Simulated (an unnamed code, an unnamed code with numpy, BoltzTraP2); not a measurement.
# PbSe: |S| of electrons against n = N_ionised, fitted and tested on a withheld row

System: PbSe, 2 Pb and 2 Se in the cell, space group Cmcm. Cell as run: a = 6.193, b = 6.193, c = 4.368 Å, angles 90.0, 90.0, 140.4°, 4 atoms. From the study “What limits the mobility in PbSe”.

Method: DFT LDA, scalar-relativistic, plane waves, PAW (unnamed code). Settings shared by all rows: cutoff 420 eV. The relaxation-time mobilities include in-scattering, computed again from the inputs after a first pass without it. The continuum model cannot tell whether a carrier traps itself on a few atoms, as holes do in many halides and oxides. Two models stand side by side: the polaron model dresses the carrier and counts polar modes alone, while the relaxation-time model keeps the bare mass and adds acoustic and impurity scattering, so their mobilities need not agree. Hellwarth's formula also reads low where kT is well under the phonon energy, by about 3kT/2ħω. These are closed-form models on parabolic, isotropic bands, good for trends.

Parabolic valleys; elastic rates added, polar scattering with in-scattering (Rode's ladder).

Results; the value marked ? is withheld:

| n = N_ionised (cm⁻³) | \|S\| of electrons (μV/K) |
| --- | --- |
| 1.000e15 | 862 |
| 1.000e16 | 664 |
| 1.000e17 | ? |
| 1.000e18 | 276 |
| 1.000e19 | 109 |
| 1.000e20 | 25 |

What |S| of electrons should the row at n = N_ionised = 1.000e17 cm⁻³ hold? Fit a suitable law to the other rows.

**Law.** For a non-degenerate semiconductor the Seebeck coefficient moves by (k/e) ln 10 = 198 μV/K for each decade of carriers, a straight line in log10 n. Only rows with |S| over 200 μV/K (a picked bound, near the onset of degeneracy) and past any maximum of |S| are used. In symbols, S = c0 + c1 log10 n, with |S| of electrons in μV/K.

**Fit.** Least squares on 3 rows: the means are 16.3333 for log10 n and 600.667 for the value; the sums about the means are Sxx = 4.66667 and Sxy = -910.667. So c1 = Sxy/Sxx = -195.14 and c0 = 600.667 − c1 × 16.3333 = 3788.

| n = N_ionised (cm⁻³) | log10 n | computed | fit | computed − fit |
| --- | --- | --- | --- | --- |
| 1.000e15 | 15 | 862 | 860.9 | 1.1 |
| 1.000e16 | 16 | 664 | 665.8 | -1.8 |
| 1.000e18 | 18 | 276 | 275.5 | 0.5 |

The slope is -195 μV/K a decade, 98 % of the non-degenerate 198.

**Prediction.** At n = N_ionised = 1.000e17 cm⁻³, log10 n = 17, so the law predicts 470.6 μV/K. The computed value is 466 μV/K, 4.6 below the prediction (1.0 % of it). The row lies between fitted rows, so this is an interpolation.

Wall times in the study that this comes from, which may hold more runs than are used here (LDA, PbSe, 4 atoms), all on 2 threads of AMD EPYC 9R45 (Zen 5), shared host:

| program | run | k-mesh | cutoff | dense mesh | runs | wall time |
| --- | --- | --- | --- | --- | --- | --- |
| unnamed code | SCF | 4×4×4 | 420 eV | – | 1 | 0.8 s |
| unnamed code | cell relaxation | 8×8×6 | 420 eV | – | 3 | 5.5 to 21 s each |
| unnamed code | SCF | 8×8×6 | 420 eV | – | 1 | 5.1 s |
| unnamed code | SCF, dense-mesh levels and bands, from a saved state | 8×8×6 | 420 eV | 14×14×12 | 1 | 11 s |
| unnamed code | SCF and states at listed k-points, from a saved state | 8×8×6 | 420 eV | – | 3 | 4.5 to 7.7 s each |
| BoltzTraP2 | BoltzTraP2 interpolation and integration | – | – | 14×14×12 | 1 | 2.7 s |
| unnamed code | relaxation of atoms and states at listed k-points | 6×6×6 | 420 eV | – | 8 | 5 to 6.3 s each |
| unnamed code | DFPT phonons | 8×8×6 | 420 eV | – | 1 | 4.1 min |

[Hosts, paths, dates, database ids (printed as entryN), source tags and the programs' standing remarks are cut or masked in the printed files.]
